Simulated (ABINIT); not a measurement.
# PbI2 (P-3m1): a self-consistent loop beyond G0W0, cycle by cycle, part 3 of 3

Aim: iterate the self-energy on PbI2 (P-3m1) and follow the gap from cycle to cycle.

ABINIT 10.8.3; PBE and many-body steps on it, plane waves. Known limits of the many-body steps: not at the basis limit; no spin-orbit coupling; coarse k mesh.

So far. Step 10 (evGW, cycle 1): Against G0W0 in ABINIT (3×3×2 mesh, 152 bands, screening to 106.1 eV, Godby-Needs plasmon pole), the gap moves by +0.315 eV. Step 13 (evGW, cycle 2): Against the cycle before, the gap moves by +0.020 eV.

**15. Screening, 3×3×2 mesh, 152 bands, screening to 106.1 eV**

This step: RPA screening on PBE from quasiparticle energies, plane waves, norm-conserving pseudopotentials.

Contents of run.abi:

```
acell 3*1.0 Angstrom
rprim 
  4.554999999978 0.000000000005 0.000000000000
  -2.277499999993 3.944745714217 0.000000000000
  0.000000000000 0.000000000000 6.977000000000
ntypat 2
znucl 82 53
natom 3
typat 1 2 2
xred 
  0.000000000000 0.000000000000 0.000000000000
  0.333333333333 0.666666666667 0.265000000000
  0.666666666667 0.333333333333 0.735000000000
pp_dirpath "pseudos"
pseudos "Pb.upf, I.upf"
ecut 34
ngkpt 3 3 2
nshiftk 1
shiftk 0 0 0
kptopt 1
chksymbreak 0
istwfk *1
occopt 1
irdwfk 1
optdriver 3
nband 152
ecuteps 3.9
inclvkb 2
awtr 1
symchi 1
irdqps 1
gwcalctyp 10
nqptdm 5
qptdm 
  0.3333333333 0.0000000000 0.0000000000
  0.3333333333 0.3333333333 0.0000000000
  0.0000000000 0.0000000000 0.5000000000
  0.3333333333 0.0000000000 0.5000000000
  0.3333333333 0.3333333333 0.5000000000
indata_prefix "in"
outdata_prefix "out"
tmpdata_prefix "tmp"
```

Contents of mrgscr.stdin:

```
2
merged
q0_SCR
out_SCR
1
```

Command:

```bash
$ OMP_NUM_THREADS=1 mpirun -n 8 abinit run.abi > log; mrgscr < mrgscr.stdin
```

Numbers of over 12 decimals in the logs are rounded to 6 here.

Output:

```text
.Version 10.8.3 of ABINIT. v10.8.2 released Aug 2026.

 Symmetries : space group P-3 m 1 (#164); Bravais hP (primitive hexag.)
[... echo of the input left out ...]
== DATASET  1 ==================================================================
-   mpi_nproc: 8, omp_nthreads: 1 (-1 if OMP is not activated)

--- !DatasetInfo
iteration_state: {dtset: 1, }
dimensions: {natom: 3, nkpt: 6, mband: 152, nsppol: 1, nspinor: 1, nspden: 1, mpw: 8051, }
cutoff_energies: {ecut:  34.0, pawecutdg:  -1.0, }
[...]
q-point number  1        q = ( 0.333333, 0.000000, 0.000000) [r.l.u.]
--------------------------------------------------------------------------------
[... chi0 elements left out ...]
  Average fulfillment of the sum rule on Im[epsilon] for q-point    2 :     65.39  [%]

--------------------------------------------------------------------------------
  q-point number  2        q = ( 0.333333, 0.333333, 0.000000) [r.l.u.]
--------------------------------------------------------------------------------
[... chi0 elements left out ...]
  Average fulfillment of the sum rule on Im[epsilon] for q-point    3 :     62.23  [%]

 [... 3 further q-points ...]
```

Wall time 19 s (8 MPI ranks of Intel Xeon at 2.60GHz (Ice Lake), shared host); peak memory 2 GiB; 2.6 min of CPU time.

This step gave:

```
plasma frequency                    : 28.14 eV
plane waves in the screening matrix : 299
```

This screening reads the quasiparticle levels of the cycle before.

**16. evGW, cycle 3**

This step: evGW on PBE, plane waves, norm-conserving pseudopotentials.

Changes to run.abi since step 15:

```diff
@@ -24,12 +24,10 @@
 irdwfk 1
-optdriver 3
+optdriver 4
 nband 152
-ecuteps 3.9
-inclvkb 2
-awtr 1
-symchi 1
-irdqps 1
 gwcalctyp 10
-nqptdm 5
-qptdm 
+ecutsigx 34
+symsigma 1
+nkptgw 6
+kptgw 
+  0.0000000000 0.0000000000 0.0000000000
   0.3333333333 0.0000000000 0.0000000000
@@ -39,2 +37,13 @@
   0.3333333333 0.3333333333 0.5000000000
+bdgw 
+  30 40
+  30 40
+  30 40
+  30 40
+  30 40
+  30 40
+ecuteps 3.9
+irdscr 1
+ppmodel 1
+irdqps 1
 indata_prefix "in"
```

Command:

```bash
$ OMP_NUM_THREADS=1 mpirun -n 8 abinit run.abi > log
```

Output:

```text
.Version 10.8.3 of ABINIT. v10.8.2 released Aug 2026.

 Symmetries : space group P-3 m 1 (#164); Bravais hP (primitive hexag.)
[... echo of the input left out ...]
== DATASET  1 ==================================================================
-   mpi_nproc: 8, omp_nthreads: 1 (-1 if OMP is not activated)

--- !DatasetInfo
iteration_state: {dtset: 1, }
dimensions: {natom: 3, nkpt: 6, mband: 152, nsppol: 1, nspinor: 1, nspden: 1, mpw: 8051, }
cutoff_energies: {ecut:  34.0, pawecutdg:  -1.0, }
[...]
.  kptgw no:  4; Maximum DeltaE = (  -0.001   0.000) for band index:  1
.  kptgw no:  5; Maximum DeltaE = (   0.001   0.000) for band index:  4
.  kptgw no:  6; Maximum DeltaE = (  -0.001   0.000) for band index:  1

== END DATASET(S) ==============================================================
================================================================================

 -outvars: echo values of variables after computation  --------
           etotal      0.0000000000E+00
            nband         152
             nkpt           6
          spgroup         164
 [... the other variables as echoed above ...]

 Calculation completed.
```

It took 55 s on 8 MPI ranks; peak memory 3 GiB.

Numbers from this step:

| Quantity | Value |
| --- | --- |
| quasiparticle gap on the mesh | 3.342 eV |
| gap of the density functional on the mesh | 2.234 eV |
| k of the valence top | 0, 0, 0.5 |
| k of the conduction bottom | 0, 0, 0.5 |
| least direct quasiparticle gap on the computed points | 3.342 eV |

Against the cycle before, the gap moves by +0.000 eV.

**17. Side by side**

Times are wall times on 8 MPI ranks of Intel Xeon at 2.60GHz (Ice Lake), shared host, good to a factor of about two. A run's time includes the screening step that it read.

| run | mesh | bands | screening cutoff (eV) | DFT gap (eV) | gap on the mesh (eV) | direct (eV) | ε∞ used | time |
| --- | --- | --- | --- | --- | --- | --- | --- | --- |
| G0W0 | 3×3×2 | 152 | 106.1 | 2.234 | 3.007 | 3.007 | 6.09 | 53 s |
| evGW0, cycle 1 | 3×3×2 | 152 | 106.1 | 2.234 | 3.180 | 3.180 | 6.09 | 97 s |
| evGW0, cycle 2 | 3×3×2 | 152 | 106.1 | 2.234 | 3.109 | 3.109 | 6.09 | 99 s |
| evGW0, cycle 3 | 3×3×2 | 152 | 106.1 | 2.234 | 3.115 | 3.115 | 6.09 | 98 s |
| evGW, cycle 1 | 3×3×2 | 152 | 106.1 | 2.234 | 3.322 | 3.322 | 5.17 | 1.7 min |
| evGW, cycle 2 | 3×3×2 | 152 | 106.1 | 2.234 | 3.342 | 3.342 | 5.03 | 99 s |
| evGW, cycle 3 | 3×3×2 | 152 | 106.1 | 2.234 | 3.342 | 3.342 | 5.02 | 1.7 min |

**18. Outcome**

```json
{"G0W0": "3.007 eV", "evGW0, cycle 1": "3.180 eV", "evGW0, cycle 2": "3.109 eV", "evGW0, cycle 3": "3.115 eV", "evGW, cycle 1": "3.322 eV", "evGW, cycle 2": "3.342 eV", "evGW, cycle 3": "3.342 eV", "known limits": "not at the basis limit; no spin-orbit coupling; coarse k mesh"}
```

**Reading.** Only the bands that the input lists are updated; the others, empty or deep, keep the functional's energies or take a rigid shift. The evGW loop starts from the last levels of evGW0, so its cycles and time come on top of those. evGW0 ends at 3.12 eV, +0.11 eV from G0W0, after 3 cycles that took 2.8 min beside the first screening; the last moved the gap by 0.006 eV. evGW ends at 3.34 eV, +0.33 eV from G0W0, after 3 cycles that took 5 min beside the first screening; the last moved the gap by 0.000 eV. The first cycle of evGW0 takes the full correction, without the factor Z, so it overshoots the one-shot value. Bands and cutoff are finite, so the gap is not at the basis limit. The miss can reach some tenths of an eV and take either sign; the mesh is an error of its own. The 3×3×2 mesh is coarse for this cell, which bears on the long-range parts of exchange and screening. Where an edge is built on 6p states of lead, bismuth or thallium, scalar-relativistic gaps usually stand too wide, by a few tenths to over one eV. In the updated screening the q = 0 part is built from Kohn-Sham bands under a rigid shift, the other q from the quasiparticle levels. The many-body steps are scalar-relativistic: spin-orbit coupling is not in them.

[Paths, hosts, dates, memory and timing lines, banners, echoed tables and standing remarks are left out of the program output.]

[Logs are printed without paths, hosts, clocks, repeated set-up lines and the standing remarks that a program may print on its own settings, such as how far it seeks lower states.]

[Runs of the session that timed out or met a known fault of the program may be left out.]

[Hosts, paths, dates, database ids (printed as entryN), source tags and the programs' standing remarks are cut or masked in the printed files.]

[G0W0 gaps are taken among the corrected bands and points alone; a level outside them can change the order at an edge.]

[Where the unnamed code stands beside ABINIT at settings called matched, ABINIT's density can come from a denser mesh and the files from another edition; pairs whose starting gaps differed by over 0.03 eV were left out, so agreement reads better than it is.]
